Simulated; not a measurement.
# Polarisability and absorbance of two-dimensional HfZrBr2 (model structure), part 2 of 2

Wanted: the polarisability per area and the absorbance of a HfZrBr2 (model structure) sheet. The cell was made here by substitution or stacking, whether or not such a phase is known.

DFT, PBE, plane-wave PAW, default files, scalar-relativistic, independent-particle optical response without local fields.

So far: Set-up; Relaxation.

## (3) Ground state and bands

First the ground state: is it a metal or has it a gap?

This step: DFT, PBE, plane-wave PAW, default files, scalar-relativistic, ground state.

Contents of input.yaml:

```yaml
crystal:
  lattice:
    - [3.4321663695, 2.9e-09, 0.0]
    - [-1.7160831872, 2.9723432645, 0.0]
    - [0.0, 0.0, 36.4826013643]
  atoms:
    - { symbol: Hf, position: [0.0, 0.0, 0.3393871235] }
    - { symbol: Zr, position: [0.3333333333, 0.6666666667, 0.2727308809] }
    - { symbol: Br, position: [0.0, 0.0, 0.2194617628] }
    - { symbol: Br, position: [0.3333333333, 0.6666666667, 0.3931848995] }
  periodic: [true, true, false]
kpoints:
  mp_grid: { grid: [9, 9, 1] }
  band_path:
    path:
      - [0.0, 0.0, 0.0]
      - [0.5, 0.0, 0.0]
      - [0.33333333, 0.33333333, 0.0]
      - [0.0, 0.0, 0.0]
    npoints: 20
scf:
  occupations: { method: fermi_dirac, width: 0.05 }
  n_extra_bands: 8
hamiltonian:
  xc: pbe
  pseudopotentials: { kind: paw }
output:
  forces: true
  stress: true
  populations: true
  write_bands: true
  write_density: true
  write_potential: true
  elf: true
  volumetric_format: npy
```

On the command line:

```
> dft run input.yaml --threads 4 --pin off --max-ram 8192MiB --backend cpu --events-out ev --progress --plain --runs-dir out
```

Numbers of over 12 decimals in the logs are rounded to 6 here.

Log:

```text
[...]
Crystal: 4 atoms, lattice volume = 372.180 Å³
Basis set: ecut = 420 eV, 7237 PW (Γ), exchange–correlation on 48×48×500 points (8 copies of the dense FFT grid, shifted against one another)
Bands: 34, of which v1, the nominal top of the filled ones, is band 26 counted from 1 (25 counted from 0)
Symmetry: 6 space group operations
[...]
k-points: 12 of 81 (time reversal used)
[...]
SCF iter   1: F=—  HF=-25475.180137 eV  |F-HF|=—  |Δ(HF+E_count)|=         —  Δρ=2.48e-3  dr2=1.96e-1  ethr=1.77e-3  ⟨swp⟩=12.1  Hψ=2727  notcnv=0  defer=8
[...]
SCF iter   8: F=-25475.171618 eV  HF=-25475.171618 eV  |F-HF|=3.14e-8  |Δ(HF+E_count)|=   1.32e-6  Δρ=3.50e-6  dr2=9.11e-8  ethr=1.92e-10  ⟨swp⟩=28.0  Hψ=5107  notcnv=0
SCF 1 converged in 8 iterations: F = -25475.171618 eV  dr2 = 9.11e-8
[...]
NSCF: frozen V_eff on 61 k-points
WARN: The input density's exchange-correlation potential varies sharply where the density is thin. Do not read a vacuum level from v_tot or v_xc, or from such a field of the output density. On a cell that repeats whose density bears no net charge and no dipole along the vacuum's axis use v_es (v_loc + v_h of the components); under efield.dipole_correction with no amplitude use v_es + v_field, which holds any external [...]
SCF converged after 8 iterations
Free energy (F): -25475.171618 eV
[...]
Internal energy: -25475.150288 eV  (E = F + TS)
E sigma→0 (E₀):  -25475.160953 eV
Entropy (-TS):   -0.021330 eV (-5.332 meV/atom)
Fermi energy:    -3.998619 eV
[...]
--- Forces (eV/Å), atoms counted from 1 ---
  atom   1  Hf    -0.00000000    -0.00000000    -0.00211988
  atom   2  Zr     0.00000000     0.00000000     0.00447697
  atom   3  Br     0.00000000     0.00000000    -0.00198231
  atom   4  Br    -0.00000000    -0.00000000    -0.00037842
  max |Σ_I F_I| component: 3.65e-6 eV/Å
--- 2D stress c σ (N/m, compression-positive) ---
       -0.008817       0.000000       0.000000
        0.000000      -0.008817       0.000000
        0.000000       0.000000       0.000000
  P = ½ c Tr σ = -0.0088 N/m
--- Band table (eV; the first three rows and the last of 12) ---
  k-point 0: bands = [... 22 lower, -6.7488, -6.7488, -5.6925, -3.3233, -3.3233, -3.0904, -2.9412, -2.9412, ... 4 higher]
  k-point 1: bands = [... 22 lower, -6.8582, -6.5370, -5.5381, -3.6558, -3.4750, -3.2513, -2.7165, -2.7016, ... 4 higher]
  k-point 2: bands = [... 22 lower, -7.1260, -6.4414, -5.2331, -4.2322, -3.9585, -2.9631, -2.4038, -2.0712, ... 4 higher]
  k-point 11: bands = [... 22 lower, -8.6715, -5.4961, -4.9667, -4.7649, -3.1551, -3.0826, -1.0101, -0.7382, ... 4 higher]
  the weakly bound empty levels are not read free of the cell's end (no_gap_told)
--- Löwdin populations: 4 sites ---
  site symbol       q [e]
     0     Hf     25.7708
     1     Zr     11.7694
     2     Br      7.1045
     3     Br      7.0965
  spilling = 0.004978 (of n_electrons = 52.000000)
```

The job ended after 4 s (4 threads of AMD EPYC 9R45, shared host; peak memory 1 GiB; 15 s of CPU time).

The column dr2 measures how far the density is from self-consistency, as an energy; F and HF (Harris–Foulkes) agree once it is small.

Read-outs, printed or worked out from the files:

| Item | Value |
| --- | --- |
| free energy | -25475.1716 eV |
| Fermi energy | -3.999 eV |
| electrons | 52 |
| symmetry operations | 6 |
| gap on the path | 0 eV |

There are states at the Fermi level within the smearing, so the occupations stay smeared and the carriers get a Drude term.

The electronic bands at the labelled points (eV, zero at the Fermi level; # counts the bands kept):

| point | #6 | #7 | #8 | #9 | #10 | #11 | #12 | #13 |
| --- | --- | --- | --- | --- | --- | --- | --- | --- |
| Γ | -2.75 | -2.75 | -1.69 | 0.68 | 0.68 | 0.91 | 1.06 | 1.06 |
| halfway | -3.20 | -2.41 | -1.21 | -0.37 | 0.01 | 1.12 | 1.73 | 2.13 |
| M | -3.61 | -1.72 | -1.63 | -1.30 | 0.71 | 1.43 | 2.96 | 3.56 |
| halfway | -4.43 | -1.53 | -1.28 | -1.09 | 0.85 | 1.02 | 2.91 | 3.20 |
| K | -4.67 | -1.50 | -0.97 | -0.77 | 0.84 | 0.92 | 2.99 | 3.26 |
| halfway | -3.66 | -2.24 | -0.95 | -0.50 | -0.04 | 0.93 | 1.94 | 2.06 |
| Γ | -2.75 | -2.75 | -1.69 | 0.68 | 0.68 | 0.91 | 1.06 | 1.06 |

ELF in the ca plane at fractional y = 0.667, with atoms of Zr and Br within 0.2 Å of it. It is the smooth field of the valence electrons, not physical close to the nuclei.

Ten even steps from '0' (0.00) to '9' (0.89), each cell a mean:
```
00000000000000025789985212344212211233210000
00000000000000135899985223564112211111000000
00000000000000024688874111233211112566642100
00000000000000001356641266413432126999987410
00000000000000000011212788842674247854898631
00000000000000000000004842863686348600599741
00000000000000000000113865853685348720699631
00000000000000000123321588622553137988998520
00000000000000013577762123223321114789875210
```
Atoms in or near the plane, at fractional coordinates: Zr at (0.27, 0.33), Br at (0.39, 0.33).

Valence density in the ca plane at fractional y = 0.667, with atoms of Zr and Br within 0.2 Å of it. It is the smooth field of the valence electrons, not physical close to the nuclei.

Ten steps, logarithmic in the rise over the least value, from '0' (0.0 e/Å³) to '9' (3.9 e/Å³), each cell a mean:
```
00000000000000001345554333333345543333211000
00000000000000002355554333333356543332210000
00000000000000001345544344433345443444321000
00000000000000001234444577643344334566642100
00000000000000000122335899864333345777763100
00000000000000000112236999974433346754764200
00000000000000000112235899974333346766764200
00000000000000000123334688754333345677653100
00000000000000001234444455433344434555432000
```
Atoms in or near the plane, at fractional coordinates: Zr at (0.27, 0.33), Br at (0.39, 0.33).

## (4) Spectrum

The spectrum is a sum over vertical transitions between filled and empty bands at the fixed density, so many empty bands are needed.

This step: DFT, PBE, plane-wave PAW, default files, scalar-relativistic, independent-particle optical response without local fields.

input.yaml, the sections that differ from step 3:

```yaml
kpoints:
  mp_grid: { grid: [12, 12, 1] }
scf:
  occupations: { method: fermi_dirac, width: 0.05 }
output:
  optics:
    e_range: [0, 15]
    de: 0.05
    sigma: 0.15
    drude_damping: 0.05
    nscf_kmesh: { grid: [21, 21, 1] }
    bands: { spectra_wanted_up_to: 15 }
# crystal, hamiltonian: as in step 3
```

Log:

```text
[...]
Crystal: 4 atoms, lattice volume = 372.180 Å³
Basis set: ecut = 420 eV, 7237 PW (Γ)
Bands: 32, of which v1, the nominal top of the filled ones, is band 26 counted from 1 (25 counted from 0)
Symmetry: 6 space group operations
[...]
k-points: 19 of 144 (time reversal used)
[...]
SCF iter   1: F=—  HF=-25475.179087 eV  |F-HF|=—  |Δ(HF+E_count)|=         —  Δρ=2.36e-3  dr2=1.53e-1  ethr=1.77e-3  ⟨swp⟩=13.4  Hψ=4204  notcnv=0
[...]
SCF iter  14: F=-25475.171058 eV  HF=-25475.171058 eV  |F-HF|=8.00e-11  |Δ(HF+E_count)|=  1.82e-11  Δρ=1.25e-8  dr2=1.73e-12  ethr=1.00e-12  ⟨swp⟩=2.9  Hψ=1268  notcnv=0
SCF 1 converged in 14 iterations: F = -25475.171058 eV  dr2 = 1.73e-12
[...]
WARN: output.optics: on 3 of the rows wanted, those up to 15.000 eV, the energy-loss function is not bounded in the bands left out, and is left empty along some axis. In full: what the bands over the 118 summed would add to eps1, eps2 and the energy-loss function is held between a lower and an upper bound (5 Lanczos steps). eps1, eps2 and their loss function (loss_summed_bands) are given on every row as the summed ba [...]
SCF converged after 14 iterations
Free energy (F): -25475.171058 eV
[...]
Internal energy: -25475.149532 eV  (E = F + TS)
E sigma→0 (E₀):  -25475.160295 eV
Entropy (-TS):   -0.021526 eV (-5.381 meV/atom)
Fermi energy:    -3.976405 eV
[...]
--- Band table (eV; the first three rows and the last of 19) ---
  k-point 0: bands = [... 22 lower, -6.7557, -6.7557, -5.6953, -3.3262, -3.3262, -3.0902, -2.9393, -2.9393, ... 2 higher]
  k-point 1: bands = [... 22 lower, -6.8188, -6.5747, -5.6058, -3.5310, -3.3400, -3.2905, -2.8012, -2.7771, ... 2 higher]
  k-point 2: bands = [... 22 lower, -6.9883, -6.4827, -5.3779, -3.9514, -3.7471, -3.1321, -2.5897, -2.4290, ... 2 higher]
  k-point 18: bands = [... 22 lower, -8.6799, -5.4963, -4.9724, -4.7599, -3.1552, -3.0826, -1.0149, -0.7380, ... 2 higher]
  the weakly bound empty levels are not read free of the cell's end (no_gap_told)
```

The job ended after 70 s (4 threads; peak memory 2.3 GiB).

Numbers from this step:

| Quantity | Value |
| --- | --- |
| strongest absorbance peak | 4.330 eV |
| peak absorbance | 19.01 % |
| bands summed | 118 |
| spectra valid up to | 24.26 eV |
| program's estimate of the k-sum error in Im epsilon | 0.24 % |
| electrons in the f-sum | 34.87 |

The absorbance of the free sheet, E ∥ x or y by photon energy; read off at these points:

photon energy (eV), absorbance of the free sheet, E ∥ x or y (%) and a bar from the least value:
```
    0.500        3.2 
    0.750        5.1 ####
    1.000        9.2 ###########
    1.250        8.7 ###########
    1.500        8.7 ###########
    1.750       15.0 #######################
    2.000       13.0 ###################
    2.250        8.1 #########
    2.500        7.0 #######
    2.750        5.5 ####
    3.000        5.4 ####
    3.250        6.3 ######
    3.500        6.6 #######
    3.750        9.1 ###########
    4.000       11.5 ################
    4.250       18.0 ############################
    4.350       18.9 ##############################
    4.500       15.3 #######################
    4.750        9.6 ############
    5.000       10.0 #############
    5.250        8.6 ##########
    5.500       10.8 ##############
    5.750       12.8 ##################
    6.000       14.3 #####################
    6.250       14.5 #####################
    6.500       14.1 #####################
    6.750       13.3 ###################
    7.000       14.9 ######################
    7.200       17.0 ##########################
    7.250       16.9 ##########################
    7.500       15.4 #######################
    7.750       15.5 #######################
    8.000       13.8 ####################
    8.250       15.1 #######################
    8.500       17.7 ############################
    8.750       14.8 ######################
    9.000       13.5 ####################
    9.250       12.6 ##################
    9.500       11.7 ################
    9.750       13.0 ###################
   10.000       16.9 ##########################
   10.250       15.2 #######################
   10.500       16.6 ##########################
   10.650       17.5 ###########################
   10.750       16.9 ##########################
   11.000       14.9 ######################
   11.250       12.6 ##################
   11.500       12.3 #################
   11.750       14.4 #####################
   12.000       15.4 #######################
   12.250       14.1 #####################
   12.500       14.6 ######################
   12.750       13.4 ####################
   13.000       12.6 ##################
   13.250       12.3 #################
   13.500       11.9 #################
   13.750       11.1 ###############
   14.000       10.9 ###############
   14.250       10.8 ##############
   14.500        9.5 ############
   14.750        8.1 #########
   15.000        7.1 ########
```

The Im polarisability per area, E ∥ x or y has structure finer than the step of the table below, so its rows give means over 0.5 eV, whole bins alone (the curve runs from 0.3 to 15 eV). Peaks (eV: height): 1.00: 16.0, 1.80: 16.5, 4.30: 8.61.

Im polarisability per area, E ∥ x or y against photon energy; means over each step:

| photon energy (eV) | Im polarisability per area, E ∥ x or y (Å) |
| --- | --- |
| 1.0 | 14.1 |
| 1.5 | 11.7 |
| 2.0 | 11.8 |
| 2.5 | 4.61 |
| 3.0 | 3.10 |
| 3.5 | 3.41 |
| 4.0 | 5.61 |
| 4.5 | 6.29 |
| 5.0 | 3.32 |
| 5.5 | 3.41 |
| 6.0 | 4.33 |
| 6.5 | 3.94 |
| 7.0 | 3.99 |
| 7.5 | 3.95 |
| 8.0 | 3.33 |
| 8.5 | 3.71 |
| 9.0 | 2.76 |
| 9.5 | 2.26 |
| 10.0 | 2.96 |
| 10.5 | 2.96 |
| 11.0 | 2.53 |
| 11.5 | 2.01 |
| 12.0 | 2.31 |
| 12.5 | 2.10 |
| 13.0 | 1.76 |
| 13.5 | 1.59 |
| 14.0 | 1.39 |
| 14.5 | 1.14 |

The Re polarisability per area, E ∥ x or y by photon energy:

| photon energy (eV) | Re polarisability per area, E ∥ x or y (Å) |
| --- | --- |
| 0.5 | -4.40 |
| 1.0 | 5.73 |
| 1.5 | 5.87 |
| 2.0 | -4.54 |
| 2.5 | -1.63 |
| 3.0 | 1.00 |
| 3.5 | 2.47 |
| 4.0 | 3.67 |
| 4.5 | -1.78 |
| 5.0 | 0.183 |
| 5.5 | 1.54 |
| 6.0 | 1.23 |
| 6.5 | 0.359 |
| 7.0 | 0.908 |
| 7.5 | -0.392 |
| 8.0 | -0.435 |
| 8.5 | -0.651 |
| 9.0 | -0.925 |
| 9.5 | -0.595 |
| 10.0 | -0.415 |
| 10.5 | -0.622 |
| 11.0 | -1.39 |
| 11.5 | -0.866 |
| 12.0 | -1.12 |
| 12.5 | -1.32 |
| 13.0 | -1.53 |
| 13.5 | -1.54 |
| 14.0 | -1.42 |
| 14.5 | -1.57 |
| 15.0 | -1.37 |

## (5) What came out

```
gap on the path           : 0 eV
strongest absorbance peak : 4.33 eV
peak absorbance           : 19.0 %
```

In words: At this level (PBE, independent particles) the HfZrBr2 sheet is metallic or nearly so and absorbs 8.1 % of green light at normal incidence. In the base run the highest peak of the absorbance, the carriers’ rise at the lowest energies apart, is 19.0 % of normally incident light, at 4.33 eV (E ∥ x, up to 15 eV). The carriers' damping of 0.05 eV is typed, not computed; it shapes the response at the lowest energies. The run has no spin polarisation; magnetic order or correlation, untested here, could change the spectrum. Spin-orbit coupling is left out although heavy atoms are present. In the base run the cell is 36.5 Å high, and the in-plane polarisability is (ε − 1) times that height over 4π; a run in another cell uses its own height. The Fermi-Dirac width of 0.05 eV acts as an electron temperature of 580 K in the carriers' term.

[Logs are printed without paths, hosts, clocks, repeated set-up lines and the standing remarks that a program may print on its own settings, such as how far it seeks lower states.]

[Hosts, paths, dates, database ids (printed as entryN), source tags and the programs' standing remarks are cut or masked in the printed files.]
